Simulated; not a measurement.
## CuBiP2Se6 (layers cut from the bulk crystal): the gap up the ladder of methods

Wanted: a ladder of band gaps for CuBiP2Se6 (layers cut from the bulk crystal), cheapest first.

Method: density functionals, hybrids and G0W0, plane waves, PAW.

In doubt: one-shot GW on d or f shells is unsure (step 5), so the values of those runs are not to be relied on.

### Step 1. Set-up

The cell holds 10 atoms: 6 Se, 2 P, 1 Bi and 1 Cu. Cell: a = 6.412 Å, b = 6.412 Å, c = 30.100 Å, α = 90.0°, β = 90.0°, γ = 120.0°. It derives from CuBiP2Se6. Vacuum lies along c.

The structure was relaxed with PBEsol-D3(BJ). At the settings of the band run the largest force is still 0.05 eV/Å. The runs that relaxed it are not among those shown. Spin-orbit coupling is left out unless a step names it. The default PAW set here is soft_2. Its files were made with PBE. The Coulomb interaction is cut off across the vacuum.

### Step 2. PBEsol on the 3×3×1 mesh

Levels along a band path, at the cheap level, show where the edges lie and whether the meshes to come will hold them.

This step: DFT, PBEsol, plane waves, PAW.

Input file input.yaml:

```yaml
crystal:
  lattice:
    - [6.4120419075, 0.0, 0.0]
    - [-3.2060209537, 5.552991182, 0.0]
    - [0.0, 0.0, 30.1]
  atoms:
    - { symbol: Se, position: [0.0277560998, 0.7113559437, 0.442750352] }
    - { symbol: Se, position: [0.6835998438, 0.9722439002, 0.442750352] }
    - { symbol: Se, position: [0.2886440563, 0.3164001562, 0.442750352] }
    - { symbol: P, position: [0.3333333333, 0.6666666667, 0.4623559856] }
    - { symbol: Bi, position: [0.6666666667, 0.3333333333, 0.5] }
    - { symbol: Cu, position: [0.0, 0.0, 0.5] }
    - { symbol: P, position: [0.3333333333, 0.6666666667, 0.5376440144] }
    - { symbol: Se, position: [0.2886440563, 0.9722439002, 0.557249648] }
    - { symbol: Se, position: [0.0277560998, 0.3164001562, 0.557249648] }
    - { symbol: Se, position: [0.6835998438, 0.7113559437, 0.557249648] }
  periodic: [true, true, false]
kpoints:
  mp_grid: { grid: [3, 3, 1] }
  band_path:
    path:
      - [0, 0, 0]
      - [0.5, 0, 0]
      - [0.3333333333333, 0.3333333333333, 0]
      - [0, 0, 0]
    npoints: 10
hamiltonian:
  xc: pbesol
scf:
  occupations: { method: fermi_dirac, width: 0.02 }
  n_extra_bands: 7
output:
  eigenvalues: true
  forces: true
  stress: true
  write_density: true
  write_potential: true
  elf: true
  volumetric_format: npy
```

Run with:

```sh
dft run input.yaml --threads 4 --pin off --max-ram 17510MiB --backend cpu --events-out ev --progress --plain --runs-dir out
```

Numbers of over 12 decimals in the logs are rounded to 6 here.

The program printed:

```text
scf.n_extra_bands = 7 over 70 filled bands (N_el = 140.0): the run solves 77 bands
Engine: dft, aarch64-unknown-linux-gnu
Pseudopotentials: kind: paw
Pseudopotential: Se, paw, valence charge 16, recommended cutoff 420 eV (normal), Se.paw
Pseudopotential: P, paw, valence charge 5, recommended cutoff 420 eV (normal), P.paw
Pseudopotential: Bi, paw, valence charge 15, recommended cutoff 420 eV (normal), Bi.paw
Pseudopotential: Cu, paw, valence charge 19, recommended cutoff 420 eV (normal), Cu.paw
Functional definition: PBEsol
  exchange = pbesol_x
  correlation = pbesol_c
Crystal: 10 atoms, lattice volume = 1071.741 Å³
Basis set: ecut = 420 eV, 21077 PW (Γ), exchange–correlation on 90×90×432 points (8 copies of the dense FFT grid, shifted against one another)
Bands: 77, of which v1, the nominal top of the filled ones, is band 70 counted from 1 (69 counted from 0)
Symmetry: 6 space group operations
Space group: P312 (ITA 149), of the structure as read, at distance tolerance 1.0e-4 Å
k-points: 3 of 9 (time reversal used)
Non-local potential: Se, projectors of the file, l = 0: 2, l = 1: 2, l = 2: 3, l = 3: 1
Non-local potential: P, projectors of the file, l = 0: 2, l = 1: 2, l = 2: 2
Non-local potential: Bi, projectors of the file, l = 0: 2, l = 1: 2, l = 2: 2, l = 3: 2
Non-local potential: Cu, projectors of the file, l = 0: 3, l = 1: 2, l = 2: 3, l = 3: 1
PAW form: soft (Blöchl's): semilocal exchange-correlation on the pseudo side does not see the compensation charge
PAW frozen core: Se, regenerated for the run's functional, and the local potential with it (the file was generated under x = pbe(κ = 0.804, μ = 0.219515), c = pbe(β = 0.066725))
PAW frozen core: P, regenerated for the run's functional, and the local potential with it (the file was generated under x = pbe(κ = 0.804, μ = 0.219515), c = pbe(β = 0.066725))
PAW frozen core: Bi, regenerated for the run's functional, and the local potential with it (the file was generated under x = pbe(κ = 0.804, μ = 0.219515), c = pbe(β = 0.066725))
PAW frozen core: Cu, regenerated for the run's functional, and the local potential with it (the file was generated under x = pbe(κ = 0.804, μ = 0.219515), c = pbe(β = 0.066725))
PAW one-centre angular grid: Se, 590 points (default); XC on 64 Gauss nodes
PAW one-centre angular grid: P, 110 points (default); XC on 64 Gauss nodes
PAW one-centre angular grid: Bi, 590 points (default); XC on 64 Gauss nodes
PAW one-centre angular grid: Cu, 590 points (default); XC on 64 Gauss nodes
Initial density: superposition of atomic densities (neutral atoms: chi_scale 0, normalization atom), corrected by the library's trained network
Initial wavefunctions: pseudopotential atomic-orbital guess
Functional: x = pbesol(κ = 0.804, μ = 0.123457), c = pbesol(β = 0.046)
SCF iter   1: F=—  HF=-52857.459753 eV  |F-HF|=—  |Δ(HF+E_count)|=         —  Δρ=1.33e-3  dr2=3.97e-2  ethr=1.77e-3  ⟨swp⟩=11.3  Hψ=1199  notcnv=0
preconditioner: auto → Resta (q_TF=auto, 1.943 Å⁻¹)  ε∞=2.3  [insulator: Δε(μ)=0.907 eV  Ē_g=7.935 eV  σ=0.020 eV  W_gap=1.00  n_scr=108 (ndim 8)  ℏωp=8.9 eV  f_vac=0.763  D(μ)=0.00/eV (n_scr^D=0)  ε∞_Penn≈2.3  vacuum switching on, ρ_ref=4.6e-3 e/Å³]
SCF iter   2: F=—  HF=-52857.436903 eV  |F-HF|=—  |Δ(HF+E_count)|=   2.28e-2  Δρ=6.91e-4  dr2=4.95e-3  ethr=2.84e-5  ⟨swp⟩=4.7  Hψ=734  notcnv=0  defer=5
SCF iter   3: F=—  HF=-52857.437878 eV  |F-HF|=—  |Δ(HF+E_count)|=   9.75e-4  Δρ=6.05e-4  dr2=3.41e-3  ethr=3.54e-6  ⟨swp⟩=2.3  Hψ=460  notcnv=0  defer=5
SCF iter   4: F=—  HF=-52857.438715 eV  |F-HF|=—  |Δ(HF+E_count)|=   8.38e-4  Δρ=7.70e-4  dr2=4.69e-3  ethr=2.43e-6  ⟨swp⟩=3.0  Hψ=500  notcnv=0  defer=5
SCF iter   5: F=—  HF=-52857.438370 eV  |F-HF|=—  |Δ(HF+E_count)|=   3.46e-4  Δρ=3.12e-4  dr2=7.53e-4  ethr=2.43e-6  ⟨swp⟩=2.7  Hψ=295  notcnv=0  defer=5
SCF iter   6: F=—  HF=-52857.438399 eV  |F-HF|=—  |Δ(HF+E_count)|=   2.95e-5  Δρ=1.03e-4  dr2=9.86e-5  ethr=5.38e-7  ⟨swp⟩=3.0  Hψ=288  notcnv=0  defer=5
SCF iter   7: F=—  HF=-52857.438390 eV  |F-HF|=—  |Δ(HF+E_count)|=   8.83e-6  Δρ=1.81e-5  dr2=3.38e-6  ethr=7.04e-8  ⟨swp⟩=3.0  Hψ=345  notcnv=0  defer=5
SCF iter   8: F=—  HF=-52857.438395 eV  |F-HF|=—  |Δ(HF+E_count)|=   4.83e-6  Δρ=9.03e-6  dr2=7.48e-7  ethr=2.42e-9  ⟨swp⟩=3.0  Hψ=495  notcnv=0  defer=5
SCF iter   9: F=-52857.438395 eV  HF=-52857.438395 eV  |F-HF|=3.43e-8  |Δ(HF+E_count)|=   8.06e-8  Δρ=2.56e-6  dr2=5.38e-8  ethr=7.14e-11  ⟨swp⟩=20.0  Hψ=2336  notcnv=0
SCF 1 converged in 9 iterations: F = -52857.438395 eV  dr2 = 5.38e-8
[...]
NSCF: frozen V_eff on 31 k-points
SCF converged after 9 iterations
Free energy (F): -52857.438395 eV
Harris-Foulkes:  -52857.438395 eV  (|F-HF|=3.43e-8)
Internal energy: -52857.438395 eV  (E = F + TS)
E sigma→0 (E₀):  -52857.438395 eV
Fermi energy:    -4.624113 eV
--- Per-component energies (eV) ---
  E_band       = -4810.349406
  E_kinetic    = 1457.815849
  E_local      = -309282.160732  (includes V_loc(G=0)·N_el)
  E_nonlocal   = -2519.363363
  E_hartree    = 152983.997011
  E_xc         = -981.549144
  E_vxc        = -969.277944  (∫ρ·V_xc dr)
  E_paw        = -24461.351867  (= ΣΔE_a)
  E_vpaw       = 534.698847  (= ΣTr[D̂ρ^β])
  E_aug_tail   = -0.003753  (compensation charges beyond the density's cutoff)
  E_ewald      = 129938.738754
  E_core_change = 6.438849  (= ΣΔE_core)
  E_smearing   = -0.000000  (= −TS)
  E_closure    = 0.000000  (closes the sum)
  Σ components = -52857.438395   (vs F -52857.438395, Δ=0.00e0)
--- Forces (eV/Å), atoms counted from 1 ---
  atom   1  Se     0.00588937     0.00224595    -0.05295047
  atom   2  Se    -0.00099964    -0.00622332    -0.05295047
  atom   3  Se    -0.00488973     0.00397737    -0.05295047
  atom   4  P     -0.00000000     0.00000000    -0.02728754
  atom   5  Bi    -0.00000000     0.00000000    -0.00000000
  atom   6  Cu    -0.00000000     0.00000000     0.00000000
  atom   7  P      0.00000000    -0.00000000     0.02728754
  atom   8  Se     0.00099964    -0.00622332     0.05295047
  atom   9  Se     0.00488973     0.00397737     0.05295047
  atom  10  Se    -0.00588937     0.00224595     0.05295047
  max |Σ_I F_I| component: 1.73e-16 eV/Å
--- 2D stress c σ (N/m, compression-positive) ---
        0.993897       0.000000       0.000000
        0.000000       0.993897       0.000000
        0.000000       0.000000       0.000000
  P = ½ c Tr σ = 0.9939 N/m
--- Band table (eV) ---
  k-point 0: bands = [... 66 lower, -6.3151, -5.9680, -5.0949, -5.0949, -4.1976, -3.1477, -3.0063, -3.0063, ... 3 higher]
  k-point 1: bands = [... 66 lower, -6.3524, -5.9209, -5.4435, -5.0914, -3.4349, -3.2516, -3.2403, -3.0254, ... 3 higher]
  k-point 2: bands = [... 66 lower, -6.2916, -6.1746, -5.3715, -5.2439, -3.9759, -3.6663, -3.5086, -3.2500, ... 3 higher]
```

It took 54 s on 4 threads of Arm Neoverse V1, shared host; peak memory 2.9 GiB.

Reading the cycles: dr2 is the Hartree energy of the density residual (eV), the measure of convergence; HF is the Harris–Foulkes estimate of the energy, which meets the free energy F at convergence.

This step gave:

```yaml
filled_bands: 70
gap: 0.8299 eV
valence_top_at: k = (0.133, 0.133, 0.000)
conduction_bottom_at: Γ
least_direct_gap: 0.8973 eV
cell_height: 30.1 Å
thickness_between_outer_atoms: 3.446 Å
ionisation_potential_top_face: 5.028 eV
electron_affinity_top_face: 4.198 eV
```

The gap is indirect, with the least direct gap 0.07 eV higher.

### Step 3. PBEsol+SOC on the 3×3×1 mesh

Spin-orbit coupling can split or shift the edges; a non-collinear run measures by how much.

This step: DFT, PBEsol with spin-orbit coupling, plane waves, PAW.

input.yaml, as its differences from that of step 2:

```diff
@@ -21,7 +21,7 @@
     path:
-      - [0, 0, 0]
-      - [0.5, 0, 0]
-      - [0.3333333333333, 0.3333333333333, 0]
-      - [0, 0, 0]
-    npoints: 10
+      - [0.0, 0.0, 0.0]
+      - [0.5, 0.0, 0.0]
+      - [0.3333333333, 0.3333333333, 0.0]
+      - [0.1333333333, 0.1333333333, 0.0]
+    npoints: 1
 hamiltonian:
@@ -30,3 +30,6 @@
   occupations: { method: fermi_dirac, width: 0.02 }
-  n_extra_bands: 7
+  n_extra_bands: 14
+magnetization:
+  noncollinear: true
+  spin_orbit: true
 output:
```

The program printed:

```text
[...]
non-collinear run that drives no moment, with spin-orbit: no starting moment large enough to seed its density (crystal.atoms[].spin), no starting occupations that ask for one, no magnetisation constraint and no magnetic field, so the semilocal B_xc is pinned to zero
Crystal: 10 atoms, lattice volume = 1071.741 Å³
Basis set: ecut = 420 eV, 21077 PW (Γ), exchange–correlation on 90×90×432 points (8 copies of the dense FFT grid, shifted against one another)
Bands: 154, of which v1, the nominal top of the filled ones, is band 140 counted from 1 (139 counted from 0)
Symmetry: 6 space group operations + 6 with time reversal
[...]
k-points: 3 of 9 (time reversal used)
Projection manifold: j_resolved (fully-relativistic pseudo-atomic orbitals)
[...]
atom   4  P     -0.00000000     0.00000000    -0.02222289
  atom   5  Bi    -0.00000000     0.00000000    -0.00000000
  atom   6  Cu    -0.00000000     0.00000000     0.00000000
  atom   7  P      0.00000000    -0.00000000     0.02222289
  atom   8  Se    -0.04117196    -0.04897062     0.07698129
  atom   9  Se     0.06299578    -0.01117065     0.07698129
  atom  10  Se    -0.02182383     0.06014127     0.07698129
  max |Σ_I F_I| component: 1.32e-16 eV/Å
--- 2D stress c σ (N/m, compression-positive) ---
        1.121607       0.000000       0.000000
        0.000000       1.121607       0.000000
        0.000000       0.000000       0.000000
  P = ½ c Tr σ = 1.1216 N/m
--- Band table (eV) ---
  k-point 0: bands = [... 136 lower, -5.1947, -5.1947, -5.0579, -5.0579, -4.3719, -4.3719, -3.4008, -3.4008, ... 10 higher]
  k-point 1: bands = [... 136 lower, -5.4876, -5.4511, -5.1227, -5.1010, -3.9503, -3.8831, -3.3308, -3.2609, ... 10 higher]
  k-point 2: bands = [... 136 lower, -5.3909, -5.3907, -5.2650, -5.2533, -4.2646, -4.2322, -3.8578, -3.5169, ... 10 higher]
[key lines of the parts left out:]
SCF converged after 10 iterations
Magnetization: |M| = 0.0000 μB,  M = (+0.0000, +0.0000, +0.0000) μB
Free energy (F): -52899.414643 eV
Fermi energy:    -4.711134 eV
```

The job ended after 3.3 min (4 threads; peak memory 7.4 GiB; 13 min of CPU time).

This step gave:

| Quantity | Value |
| --- | --- |
| gap | 0.6658 eV |
| valence top at | k = (0.133, 0.133, 0.000) |
| conduction bottom at | Γ |
| least direct gap | 0.6860 eV |
| cell height | 30.1 Å |
| thickness between outer atoms | 3.446 Å |
| ionisation potential (top face) | 5.038 eV |
| electron affinity (top face) | 4.372 eV |

The gap stands −0.16 eV against PBEsol.

### Step 4. HSE06 on the 3×3×1 mesh

The screened hybrid is the usual rung above semilocal functionals: a quarter of exact exchange, cut off beyond a few ångström.

This step: DFT, HSE06, plane waves, PAW.

input.yaml, as its differences from that of step 3:

```diff
@@ -27,16 +27,7 @@
 hamiltonian:
-  xc: pbesol
+  xc: hse06
 scf:
-  occupations: { method: fermi_dirac, width: 0.02 }
-  n_extra_bands: 14
-magnetization:
-  noncollinear: true
-  spin_orbit: true
+  occupations: { method: fixed }
+  n_extra_bands: 7
 output:
   eigenvalues: true
-  forces: true
-  stress: true
-  write_density: true
-  write_potential: true
-  elf: true
-  volumetric_format: npy
```

The program printed:

```text
[...]
davidson cushion auto → on  (no smearing: the cushion is to keep the highest requested band from converging to the state above it; pin scf.eigensolver.cushion to override)
Crystal: 10 atoms, lattice volume = 1071.741 Å³
Basis set: ecut = 420 eV, 21077 PW (Γ)
Bands: 77, of which v1, the nominal top of the filled ones, is band 70 counted from 1 (69 counted from 0)
Symmetry: 6 space group operations
[...]
k-points: 3 of 9 (time reversal used)
[...]
Internal energy: -53361.755240 eV  (E = F + TS)
E sigma→0 (E₀):  -53361.755240 eV
Fermi energy:    -5.782434 eV
[...]
--- Band table (eV) ---
  k-point 0: bands = [... 66 lower, -7.0861, -6.5564, -5.8063, -5.8063, -3.8318, -2.7406, -2.7406, -2.6805, ... 3 higher]
  k-point 1: bands = [... 66 lower, -7.1747, -6.4348, -6.2098, -5.7824, -3.1693, -2.9381, -2.8811, -2.6822, ... 3 higher]
  k-point 2: bands = [... 66 lower, -7.0412, -7.0130, -6.0258, -6.0094, -3.7643, -3.3383, -3.1746, -2.9884, ... 3 higher]
  the weakly bound empty levels are not read free of the cell's end (exact_exchange)
[key lines of the parts left out:]
Free energy (F): -53361.755240 eV
```

Run time: 8.3 min. Hardware: 4 threads; peak memory 13 GiB; 32 min of CPU time.

This step gave:

| Property | Result |
| --- | --- |
| gap | 1.868 eV |
| valence top at | k = (0.133, 0.133, 0.000) |
| conduction bottom at | Γ |
| least direct gap | 1.975 eV |
| ionisation potential (top face) | 5.700 eV |
| electron affinity (top face) | 3.832 eV |

The gap stands +1.04 eV against PBEsol.

### Step 5. G0W0@PBEsol, 3×3×1 mesh, 860 empty bands, screening to 50 eV

G0W0 replaces the xc potential by the self-energy, built once from these orbitals. Only a window of levels is corrected, while the sums run over the empty bands that the input names.

This step: G0W0 on PBEsol, plane waves, PAW.

input.yaml, as its differences from that of step 4:

```diff
@@ -19,15 +19,12 @@
   mp_grid: { grid: [3, 3, 1] }
-  band_path:
-    path:
-      - [0.0, 0.0, 0.0]
-      - [0.5, 0.0, 0.0]
-      - [0.3333333333, 0.3333333333, 0.0]
-      - [0.1333333333, 0.1333333333, 0.0]
-    npoints: 1
 hamiltonian:
-  xc: hse06
+  xc: pbesol
 scf:
   occupations: { method: fixed }
-  n_extra_bands: 7
-output:
-  eigenvalues: true
+  convergence: { dr2_threshold: 1.0e-10 }
+gw:
+  n_empty_bands: 860
+  ecut_chi: 50.0
+  qp_bands: [v3, c3]
+  qp_kpoints: band_edges
+  screening: { model: contour_deformation }
```

The program printed:

```text
[...]
Crystal: 10 atoms, lattice volume = 1071.741 Å³
Basis set: ecut = 420 eV, 21077 PW (Γ)
Bands: 84, of which v1, the nominal top of the filled ones, is band 70 counted from 1 (69 counted from 0)
Symmetry: 6 space group operations
[...]
k-points: 3 of 9 (time reversal used)
[...]
1    70     -5.0912   -29.8022     4.2977   -25.1050  0.6372    -5.5112    -5.4907  root
[...]
2    70     -5.2437   -31.4141     4.8103   -26.1644  0.6250    -5.7114    -5.6831  root
     2    71     -3.9758   -12.0298    -2.6836   -15.2019  0.6923    -3.4569    -3.4874  root
     2    72     -3.6662    -8.9856    -3.4141   -12.9380  0.7022    -3.0864    -3.1280  root
     2    73     -3.5085   -11.0333    -3.3987   -14.9819  0.6854    -2.9171    -2.9585  root
[key lines of the parts left out:]
SCF converged after 11 iterations
Free energy (F): -52857.438504 eV
Fermi energy:    -5.091224 eV
```

The job ended after 18 min (4 threads; peak memory 12 GiB; 66 min of CPU time).

Numbers from this step:

```
bands summed                                 : 930
plane waves in the screening matrix          : 875
G0W0 gap on the mesh                         : 1.929 eV
k of the valence top                         : 0, 0.3333, 0
k of the conduction bottom                   : 0, 0, 0
starting gap on the mesh                     : 0.8938 eV
least direct G0W0 gap on the computed points : 1.935 eV
```

The gap on the mesh goes from 0.89 eV to 1.93 eV, a correction of +1.04 eV. The program marks an edge row as in doubt. Between the two edge states, bare exchange in place of the xc potential would open the gap by 8.74 eV, and correlation takes back 7.70 eV. The start differs from the 0.83 eV found before because this mesh misses an edge.

### Step 6. Gap and cost by level

Times are wall times on 4 threads of Arm Neoverse V1, shared host, good to a factor of about two. G0W0 rows are gaps on the mesh, lowered by the amount that the mesh misses the start's edges, a rough step that assumes the same correction there, and left as they are where G0W0 moved an edge. Each GW time includes its own self-consistent start, and the row with a band path holds that path's cost.

```csv
level,mesh,"empty bands, cutoff",gap (eV),least direct gap (eV),time
PBEsol,3×3×1,-,0.83,0.90,54 s
PBEsol+SOC,3×3×1,-,0.67,0.69,3.3 min
HSE06,3×3×1,-,1.87,1.97,8.3 min
G0W0@PBEsol,3×3×1,"860, 50 eV",1.87,-,18 min
```

### Step 7. What came out

| Item | Value |
| --- | --- |
| PBEsol | 0.83 eV |
| PBEsol+SOC | 0.67 eV |
| HSE06 | 1.87 eV |
| G0W0@PBEsol | 1.87 eV (930 bands) |
| how G0W0 is read | gap on the mesh, lowered by the amount that the mesh misses the start's edges, a rough step that assumes the same correction there |
| known limits | not at the basis limit; coarse mesh for a sheet; d shell near the gap, gap tends to lie low; no spin-orbit coupling |

The lowest rung within 0.25 eV of G0W0@PBEsol is HSE06 (1.87 eV). Of the functionals, HSE06 lies nearest G0W0@PBEsol (+0.003 eV), at 0.47 times its time. Spin-orbit coupling changes the PBEsol gap by −0.16 eV; only rows marked SOC hold it. Bands and cutoff are finite, so the gap is not at the basis limit. The miss can reach some tenths of an eV and take either sign; the mesh is an error of its own. Where an edge is built on 6p states of lead, bismuth or thallium, scalar-relativistic gaps usually stand too wide, by a few tenths to over one eV. The mesh in the plane is coarse for a sheet; gap and any exciton binding can still move on denser ones. A d shell, filled or nearly so, lies near the gap. One-shot GW converges very slowly in bands there, not always from below, and on a semilocal start the gap tends to come out low; starts rich in exact exchange can overshoot instead. The program marks a band-edge row as in doubt, so the gap is less sure than its digits.

[Paths, hosts, dates, memory and timing lines, banners, echoed tables and standing remarks are left out of the program output.]

[Logs are printed without paths, hosts, clocks, repeated set-up lines and the standing remarks that a program may print on its own settings, such as how far it seeks lower states.]

[Runs of the session that timed out or met a known fault of the program may be left out.]

[Cells called generated may have been cut or substituted from an entry of the Crystallography Open Database or the Materials Project.]

[Hosts, paths, dates, database ids (printed as entryN), source tags and the programs' standing remarks are cut or masked in the printed files.]
